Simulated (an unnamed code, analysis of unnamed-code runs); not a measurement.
## A defect in a sheet: Rh_Cl (site 2) in monolayer RhCl3

Question: what does Rh_Cl (site 2) cost in monolayer RhCl3, which spin state does it take, and where do its states lie against the vacuum level? Model: a cell of 32 host atoms with 1 Cl taken out and 1 Rh put in, with vacuum above and below.

Calculated with the unnamed code; plane-wave PAW DFT, PBEsol and HSE06; supercells relaxed in a periodic cell with vacuum, the primitive cell and the final single points with the Coulomb interaction cut along the normal.

This is a report of a sequence of runs, with most program output left out.

### Step 1. The starting structure

The cell holds 32 atoms: 9 Rh and 23 Cl. Its edges and angles: a = 11.917 Å, b = 11.917 Å, c = 32.000 Å, α = 90.0°, β = 90.0°, γ = 120.0°. It derives from RhCl3 (RhCl3 monolayer (from C2/m)), repeated 2×2×1. Vacuum lies along c. Nearest the centre at fractional (0.673, 0.498, 0.460): Rh24 at 0.00 Å, Rh18 at 2.33 Å, Rh25 at 2.33 Å, Cl20 at 3.13 Å, Cl19 at 3.33 Å, Cl29 at 3.33 Å, Cl22 at 3.35 Å, Cl31 at 3.35 Å.

As a file:

```xyz
32
Lattice="11.9167 -0.0025 0.0000 -5.9556 10.3218 0.0000 0.0000 0.0000 32.0000" Properties=species:S:1:pos:R:3
Rh    4.0128    0.0697   16.0000
Rh   -1.9444    3.5110   16.0000
Cl   -2.9912    5.1376   17.2920
Cl   -0.0129    3.6057   17.2929
Cl    3.1299    1.7902   17.2929
Cl    2.0819    3.6039   14.7080
Cl    4.8969    1.7892   14.7071
Cl   -0.8965    5.1358   14.7071
Rh    1.0350    5.2306   16.0000
Rh   -4.9222    8.6719   16.0000
Cl   -5.9691   10.2985   17.2920
Cl   -2.9907    8.7666   17.2929
Cl    0.1521    6.9511   17.2929
Cl   -0.8959    8.7648   14.7080
Cl    1.9190    6.9501   14.7071
Cl   -3.8743   10.2967   14.7071
Rh    9.9712    0.0684   16.0000
Rh    4.0140    3.5097   16.0000
Cl    2.9671    5.1364   17.2920
Cl    5.9455    3.6045   17.2929
Cl    9.0883    1.7889   17.2929
Cl    8.0402    3.6027   14.7080
Cl   10.8552    1.7879   14.7071
Rh    5.0619    5.1345   14.7071
Rh    6.9934    5.2293   16.0000
Rh    1.0362    8.6706   16.0000
Cl   -0.0107   10.2972   17.2920
Cl    2.9677    8.7653   17.2929
Cl    6.1105    6.9498   17.2929
Cl    5.0624    8.7635   14.7080
Cl    7.8774    6.9488   14.7071
Cl    2.0841   10.2954   14.7071
```

The cell's shortest repeat is 11.9 Å.

### Step 2. The perfect sheet

One layer is cut from the bulk crystal and relaxed, atoms and in-plane cell, with the Coulomb interaction cut along the normal so that the layer doesn't feel its images.

Input file cell/input.yaml:

```yaml
crystal:
  lattice:
    - [5.947531, 0.0, 0.0]
    - [-2.971296, 5.152138, 0.0]
    - [0.0, 0.0, 26.49423]
  atoms:
    - { symbol: Rh, position: [0.6799902, 0.0139902, 0.5] }
    - { symbol: Rh, position: [0.0139902, 0.6799902, 0.5] }
    - { symbol: Cl, position: [0.0, 1.0, 0.5470712] }
    - { symbol: Cl, position: [0.349, 0.699, 0.5470712] }
    - { symbol: Cl, position: [0.699, 0.349, 0.5470712] }
    - { symbol: Cl, position: [0.6939803, 0.6939803, 0.4529288] }
    - { symbol: Cl, position: [0.9949803, 0.3449803, 0.4529288] }
    - { symbol: Cl, position: [0.3449803, 0.9949803, 0.4529288] }
  periodic: [true, true, false]
basis:
  ecutwfc: 420
  xc_grid: 2
hamiltonian:
  xc: pbesol
kpoints:
  mp_grid: { grid: [7, 7, 1] }
scf:
  occupations: { method: fermi_dirac, width: 0.02 }
  max_iter: 60
relax:
  f_tol: 0.005
  max_steps: 60
  cell: {}
output:
  forces: true
checkpoint:
  write: "../cell.run"
  compress: false
  write_wavefunctions: false
  write_every: 100000
```

Run with:

```
dft run input.yaml --threads 4 --pin off --max-ram 10362MiB --backend cpu --events-out ev --progress --plain --runs-dir out
```

Wall time 59 s (4 threads of Arm Neoverse V1, shared host); peak memory 1.6 GiB.

The in-plane vectors went from 5.948 and 5.948 Å, as in the bulk, to 5.958 and 5.958 Å; the layer is 2.59 Å thick between its outer atoms.

### Step 3. Does the sheet stay flat and symmetric?

The defect-free supercell is relaxed from atoms displaced by 0.08 Å at random. A buckling or a charge-density wave of the sheet itself would otherwise be counted to the defect.

Input file pristine.relax/input.yaml:

```yaml
crystal:
  lattice:
    - [11.916721369, -0.0025451851, 0.0]
    - [-5.955617496, 10.3217670437, 0.0]
    - [0.0, 0.0, 15.0]
  atoms:
    - { symbol: Rh, position: [0.3401546599, 0.0068355026, 0.5] }
    - { symbol: Rh, position: [0.0068355026, 0.3401546599, 0.5] }
    - { symbol: Cl, position: [-0.0022537949, 0.4977462051, 0.5861326391] }
    - { symbol: Cl, position: [0.1735273136, 0.3493754836, 0.5861963671] }
[... 22 atom lines left out ...]
    - { symbol: Cl, position: [0.4977462051, 0.9977462051, 0.5861326391] }
    - { symbol: Cl, position: [0.6735273136, 0.8493754836, 0.5861963671] }
    - { symbol: Cl, position: [0.8493754836, 0.6735273136, 0.5861963671] }
    - { symbol: Cl, position: [0.8492439574, 0.8492439574, 0.4138673609] }
    - { symbol: Cl, position: [0.9976146789, 0.6734628489, 0.4138036329] }
    - { symbol: Cl, position: [0.6734628489, 0.9976146789, 0.4138036329] }
basis:
  ecutwfc: 420
  xc_grid: 2
hamiltonian:
  xc: pbesol
kpoints:
  mp_grid: { grid: [1, 1, 1] }
scf:
  occupations: { method: fermi_dirac, width: 0.01 }
  max_iter: 60
output:
  forces: true
relax:
  f_tol: 0.015
  max_steps: 100
  random_displacement: { amplitude: 0.08, seed: 9949 }
```

Elapsed: 32 s, on 4 threads; peak memory 1.5 GiB; 2.1 min of CPU time.

At the zone centre alone the symmetric supercell lies within 1 meV an atom of the primitive cell's dense mesh.

It returns to the energy of the symmetric cell, so the symmetric sheet is kept as the host.

### Step 4. Band edges against the vacuum level

With the interaction cut along the normal, the potential far from the sheet is the zero of energy, so band edges and defect states of different cells share one scale, as long as a cell has no dipole along the normal.

Input file host/input.yaml:

```yaml
crystal:
  lattice:
    - [5.9583606845, -0.0012725926, 0.0]
    - [-2.977808748, 5.1608835219, 0.0]
    - [0.0, 0.0, 32.0]
  atoms:
    - { symbol: Rh, position: [0.6803093198, 0.0136710052, 0.5] }
    - { symbol: Rh, position: [0.0136710052, 0.6803093198, 0.5] }
    - { symbol: Cl, position: [-0.0045075897, 0.9954924103, 0.5403746746] }
    - { symbol: Cl, position: [0.3470546272, 0.6987509673, 0.5404045471] }
    - { symbol: Cl, position: [0.6987509673, 0.3470546272, 0.5404045471] }
    - { symbol: Cl, position: [0.6984879147, 0.6984879147, 0.4596253254] }
    - { symbol: Cl, position: [0.9952293577, 0.3469256978, 0.4595954529] }
    - { symbol: Cl, position: [0.3469256978, 0.9952293577, 0.4595954529] }
  periodic: [true, true, false]
basis:
  ecutwfc: 420
  xc_grid: 2
hamiltonian:
  xc: pbesol
kpoints:
  mp_grid: { grid: [2, 2, 1] }
  band_path: { path: [VBM, CBM], npoints: 1 }
scf:
  occupations: { method: fixed }
  max_iter: 60
output:
  forces: true
  eigenvalues: true
  write_potential: true
  volumetric_format: npy
```

The job ended after 27 s (4 threads; peak memory 1.3 GiB; 1.7 min of CPU time).

The band edges were searched for over the zone, on the density of this mesh. The valence top lies 6.48 eV and the conduction bottom 4.73 eV below the vacuum level: a gap of 1.75 eV.

### Step 5. Relaxing the neutral defect

Atoms start from random displacements, so no symmetry is imposed. The relaxation runs in a plain periodic cell, 17 Å high against 32 Å with the cut-off, with 14 Å between the perfect sheet and its image; that is cheaper, but a defect with a dipole feels the field of its images there. Several total moments are run in turn (0 without spin polarisation, the others held), because an open shell can settle in more than one spin state.

Input file q0.relax_smeared/input.yaml:

```yaml
crystal:
  lattice:
    - [11.91672137, -0.00254519, 0.0]
    - [-5.9556175, 10.32176704, 0.0]
    - [0.0, 0.0, 17.0]
  atoms:
    - { symbol: Rh, position: [0.34015466, 0.0068355, 0.5] }
    - { symbol: Rh, position: [0.0068355, 0.34015466, 0.5] }
    - { symbol: Cl, position: [-0.00225379, 0.49774621, 0.57599939] }
    - { symbol: Cl, position: [0.17352731, 0.34937548, 0.57605562] }
    - { symbol: Cl, position: [0.34937548, 0.17352731, 0.57605562] }
    - { symbol: Cl, position: [0.34924396, 0.34924396, 0.42400061] }
    - { symbol: Cl, position: [0.49761468, 0.17346285, 0.42394438] }
    - { symbol: Cl, position: [0.17346285, 0.49761468, 0.42394438] }
[... 20 atom lines left out ...]
    - { symbol: Cl, position: [0.84937548, 0.67352731, 0.57605562] }
    - { symbol: Cl, position: [0.84924396, 0.84924396, 0.42400061] }
    - { symbol: Cl, position: [0.99761468, 0.67346285, 0.42394438] }
    - { symbol: Cl, position: [0.67346285, 0.99761468, 0.42394438] }
basis:
  ecutwfc: 420
  xc_grid: 2
hamiltonian:
  xc: pbesol
kpoints:
  mp_grid: { grid: [1, 1, 1] }
scf:
  occupations: { method: fermi_dirac, width: 0.01 }
  max_iter: 60
output:
  forces: true
relax:
  f_tol: 0.02
  max_steps: 80
  random_displacement: { amplitude: 0.03, seed: 9899 }
```

Elapsed: 3.6 min, on 4 threads; peak memory 1.6 GiB; 14 min of CPU time.

In the next tables energies count from the displaced start, and moves from the positions in the input.

Step by step:

| step | energy less that of the first step (eV) | largest force component (eV/Å) |
| --- | --- | --- |
| 1 | 0.0000 | 1.0534 |
| 2 | -0.3661 | 0.8506 |
| 3 | -0.4947 | 0.3004 |
| 4 | -0.5414 | 0.1652 |
| 5 | -0.5636 | 0.0680 |
| 6 | -0.5796 | 0.2165 |
| 7 | -0.6089 | 0.2328 |
| 8 | -0.6656 | 0.2324 |
| 9 | -0.6967 | 0.3118 |
| 10 | -0.6938 | 0.5653 |
| 11 | -0.7401 | 0.1711 |
| 12 | -0.7585 | 0.1690 |
| 13 | -0.8053 | 0.3069 |
| 14 | -0.9141 | 0.4459 |
| 15 | -0.9466 | 0.8703 |
| 16 | -1.0291 | 0.1487 |
| 17 | -0.8859 | 0.6085 |
| 18 | -1.0403 | 0.0688 |
| 19 | -1.0429 | 0.0862 |
| 20 | -1.0436 | 0.0180 |
| 21 | -1.0436 | 0.0181 |

Relaxation steps 10, 17 were tried and not accepted.

The atoms that moved most (Å, from the sites as typed, ahead of the random displacement, the mean shift of all atoms taken out):

| atom | dx | dy | dz | length |
| --- | --- | --- | --- | --- |
| Rh24 | -0.503 | 0.851 | 0.541 | 1.127 |
| Cl19 | 0.244 | 0.291 | -0.374 | 0.533 |
| Cl29 | 0.164 | 0.072 | 0.305 | 0.354 |
| Cl30 | -0.004 | -0.317 | 0.147 | 0.350 |
| Rh25 | -0.100 | 0.054 | 0.235 | 0.261 |
| Cl22 | -0.155 | 0.019 | 0.154 | 0.219 |
| Cl15 | 0.023 | 0.005 | -0.206 | 0.207 |
| Cl4 | 0.107 | -0.040 | -0.165 | 0.201 |

Final coordinates:

```xyz
32
Lattice="11.9167 -0.0025 0.0000 -5.9556 10.3218 0.0000 0.0000 0.0000 17.0000" Properties=species:S:1:pos:R:3
Rh    4.0417    0.0379    8.4479
Rh   -1.9518    3.4590    8.4694
Cl   -2.8729    5.0333    9.8664
Cl    0.0926    3.5704    9.6339
Cl    3.1306    1.6363    9.8222
Cl    2.1479    3.6187    7.0742
Cl    4.8865    1.8167    7.2108
Cl   -0.9283    5.0714    7.1447
Rh    1.0699    5.2438    8.3377
Rh   -4.8824    8.6473    8.6110
Cl   -5.9766   10.2916    9.8331
Cl   -2.8962    8.7334    9.7894
Cl    0.1459    6.9235    9.6548
Cl   -0.8538    8.7795    7.0848
Cl    1.9402    6.9592    7.0076
Cl   -3.8911   10.2267    7.2098
Rh    9.9820   -0.0203    8.5038
Rh    3.9693    3.5251    8.5196
Cl    3.2093    5.4314    9.4243
Cl    5.7946    3.6655    9.9151
Cl    9.1246    1.7281    9.7568
Cl    7.8843    3.6258    7.3689
Cl   10.8228    1.6966    7.1571
Rh    4.5579    5.9898    7.7548
Rh    6.8917    5.2875    8.7414
Rh    1.0552    8.6522    8.4021
Cl    0.0359   10.2689    9.7050
Cl    2.9264    8.7256    9.8008
Cl    6.2736    7.0261   10.1049
Cl    5.0568    8.4503    7.3616
Cl    7.8284    6.8866    7.3386
Cl    2.1347   10.2735    7.1534
```

Neighbours of the ideal centre at the end:

| atom | distance (Å) |
| --- | --- |
| Rh24 | 1.134 |
| Rh18 | 2.347 |
| Rh25 | 2.393 |
| Cl19 | 2.905 |
| Cl20 | 3.167 |
| Cl22 | 3.204 |
| Cl31 | 3.277 |
| Cl6 | 3.287 |
| Cl30 | 3.319 |
| Cl7 | 3.323 |

All neutral relaxations:

| moment (μB) | filling | outcome | structures computed | largest displacement from the input (Å) | added thickness (Å) | time |
| --- | --- | --- | --- | --- | --- | --- |
| 0 | fixed | not converged | - | - | - | 38 s |
| 0 | smeared | converged | 21 | 1.13 | 0.51 | 3.6 min |
| 2 | smeared | converged | 11 | 1.03 | 0.20 | 4.9 min |

With the common shift of the atoms taken out, the largest displacement is 1.13 Å, and the sheet with its defect is 0.51 Å thicker than the perfect one.

### Step 6. Energies and states on the vacuum scale

Single points with the cut-off give energies without the images along the normal, and levels against the vacuum; the images in the plane remain.

The cell differs from the one that the last finished run ended in (c 17.000 → 32.000 Å).

Input file q0.point.pbesol/input.yaml:

```yaml
crystal:
  lattice:
    - [11.91672137, -0.00254519, 0.0]
    - [-5.9556175, 10.32176704, 0.0]
    - [0.0, 0.0, 32.0]
  atoms:
    - { symbol: Rh, position: [0.34103829, 0.0037602, 0.49837073] }
    - { symbol: Rh, position: [0.00369481, 0.33512255, 0.49904376] }
[... 15 atom lines left out ...]
    - { symbol: Rh, position: [0.50382697, 0.34164473, 0.50061365] }
    - { symbol: Cl, position: [0.53236245, 0.52633986, 0.5288859] }
    - { symbol: Cl, position: [0.66382323, 0.35528922, 0.54422234] }
[... 1 atom line left out ...]
    - { symbol: Cl, position: [0.83727399, 0.35148407, 0.46465166] }
[... 1 atom line left out ...]
    - { symbol: Rh, position: [0.67257781, 0.58047211, 0.4767128] }
    - { symbol: Rh, position: [0.83443901, 0.51247364, 0.50754309] }
[... 6 atom lines left out ...]
    - { symbol: Cl, position: [0.6766516, 0.99549115, 0.45791912] }
  periodic: [true, true, false]
basis:
  ecutwfc: 420
  xc_grid: 2
hamiltonian:
  xc: pbesol
kpoints:
  mp_grid: { grid: [1, 1, 1] }
scf:
  occupations: { method: fermi_dirac, width: 0.01 }
  max_iter: 60
output:
  forces: true
  eigenvalues: true
  eigenstates: { localisation: true }
  populations: true
  band_densities: [{ bands: [v1, v1] }, { bands: [c1, c1] }]
  write_density: true
  write_potential: true
  volumetric_format: npy
checkpoint:
  write: "../q0.point.pbesol.run"
  compress: false
  write_wavefunctions: false
  write_every: 100000
```

Elapsed: 39 s, on 4 threads; peak memory 2.8 GiB; 2.5 min of CPU time.

With the cut-off the largest force on the relaxed structure is 0.021 eV/Å, so the structure stays at rest.

States next to the filling edge at the first k-point, on the run's own zero (eigenstates.tsv). The participation number counts the atoms that a state is spread over, of 32; bands count from 0.

| spin | band | energy (eV) | occupation | participation | largest share on | share |
| --- | --- | --- | --- | --- | --- | --- |
| both | 151 | -6.368 | 2.00 | 8.5 | Rh25 | 0.23 |
| both | 152 | -6.221 | 2.00 | 6.0 | Rh18 | 0.27 |
| both | 153 | -6.175 | 2.00 | 6.1 | Rh18 | 0.34 |
| both | 154 | -6.021 | 2.00 | 4.4 | Rh24 | 0.41 |
| both | 155 | -5.976 | 2.00 | 5.7 | Rh24 | 0.33 |
| both | 156 | -5.834 | 2.00 | 2.4 | Rh24 | 0.63 |
| both | 157 | -5.238 | 0.00 | 5.2 | Rh24 | 0.39 |
| both | 158 | -4.915 | 0.00 | 5.4 | Rh9 | 0.38 |
| both | 159 | -4.858 | 0.00 | 5.7 | Rh17 | 0.37 |
| both | 160 | -4.732 | 0.00 | 5.6 | Rh26 | 0.38 |
| both | 161 | -4.676 | 0.00 | 14.1 | Rh2 | 0.16 |

Under PBEsol at the zone centre alone, the highest filled state is spread over 2 of 32 atoms, and the lowest empty one, 0.60 eV above it, is spread over 5 of 32 atoms.

Löwdin populations of the atoms near the centre, and their excess over far atoms of the same element, which can also hold differences between inequivalent host sites (the log counts sites from 0):

| atom | distance from the centre (Å) | electrons | excess |
| --- | --- | --- | --- |
| Rh24 | 1.13 | 16.760 | 0.390 |
| Rh18 | 2.35 | 16.522 | 0.152 |
| Rh25 | 2.39 | 16.489 | 0.119 |
| Cl19 | 2.90 | 6.902 | -0.242 |
| Cl20 | 3.17 | 7.143 | -0.001 |
| Cl22 | 3.20 | 7.173 | 0.030 |
| Cl31 | 3.28 | 7.156 | 0.012 |
| Cl6 | 3.29 | 7.162 | 0.019 |

Smooth density of the highest filled band in the ca plane at fractional y = 0.498, through the centre, with atoms of Cl and Rh within 0.45 Å of it.

Values in Å⁻³, 13 rows by 16 columns, each cell a mean:
```
0.00 0.00 0.00 0.00 0.00 0.00 0.00 0.00 0.00 0.00 0.00 0.00 0.00 0.00 0.00 0.00
0.00 0.00 0.00 0.00 0.00 0.00 0.00 0.00 0.00 0.01 0.00 0.00 0.00 0.00 0.00 0.00
0.00 0.00 0.00 0.00 0.00 0.00 0.00 0.00 0.00 0.10 0.00 0.00 0.00 0.00 0.00 0.00
0.00 0.00 0.00 0.00 0.00 0.00 0.00 0.00 0.01 0.01 0.00 0.00 0.00 0.00 0.00 0.00
0.00 0.00 0.00 0.00 0.00 0.00 0.00 0.01 0.06 0.06 0.00 0.00 0.00 0.00 0.00 0.00
0.00 0.00 0.00 0.00 0.00 0.00 0.00 0.03 0.07 0.00 0.00 0.00 0.00 0.00 0.00 0.00
0.00 0.00 0.00 0.00 0.00 0.00 0.00 0.00 0.01 0.00 0.00 0.00 0.00 0.00 0.00 0.00
0.00 0.00 0.00 0.00 0.00 0.00 0.00 0.00 0.00 0.00 0.00 0.00 0.00 0.00 0.00 0.00
0.00 0.00 0.00 0.00 0.00 0.00 0.00 0.00 0.00 0.01 0.00 0.00 0.00 0.00 0.00 0.00
0.00 0.00 0.00 0.00 0.00 0.00 0.00 0.00 0.00 0.00 0.00 0.00 0.00 0.00 0.00 0.00
0.00 0.00 0.00 0.00 0.00 0.00 0.00 0.00 0.00 0.00 0.00 0.00 0.00 0.00 0.00 0.00
0.00 0.00 0.00 0.00 0.00 0.00 0.00 0.00 0.00 0.00 0.00 0.00 0.00 0.00 0.00 0.00
0.00 0.00 0.00 0.00 0.00 0.00 0.00 0.00 0.00 0.00 0.00 0.00 0.00 0.00 0.00 0.00
```
Columns run along c (16.0 Å, from fractional 0.21 to 0.71 of the cell), rows up along a (11.9 Å). Atoms in or near the plane, at fractional coordinates: Cl at (0.54, 0.00), Cl at (0.46, 0.17), Rh at (0.49, 0.34), Cl at (0.53, 0.53), Rh at (0.51, 0.83).

[end of part 1 of 2]

[Logs are printed without paths, hosts, clocks, repeated set-up lines and the standing remarks that a program may print on its own settings, such as how far it seeks lower states.]

[Hosts, paths, dates, database ids (printed as entryN), source tags and the programs' standing remarks are cut or masked in the printed files.]

[Maps of the electrostatic potential energy from the unnamed code leave out the sawtooth potential of an applied field or a dipole correction, so their vacuum need not be flat.]
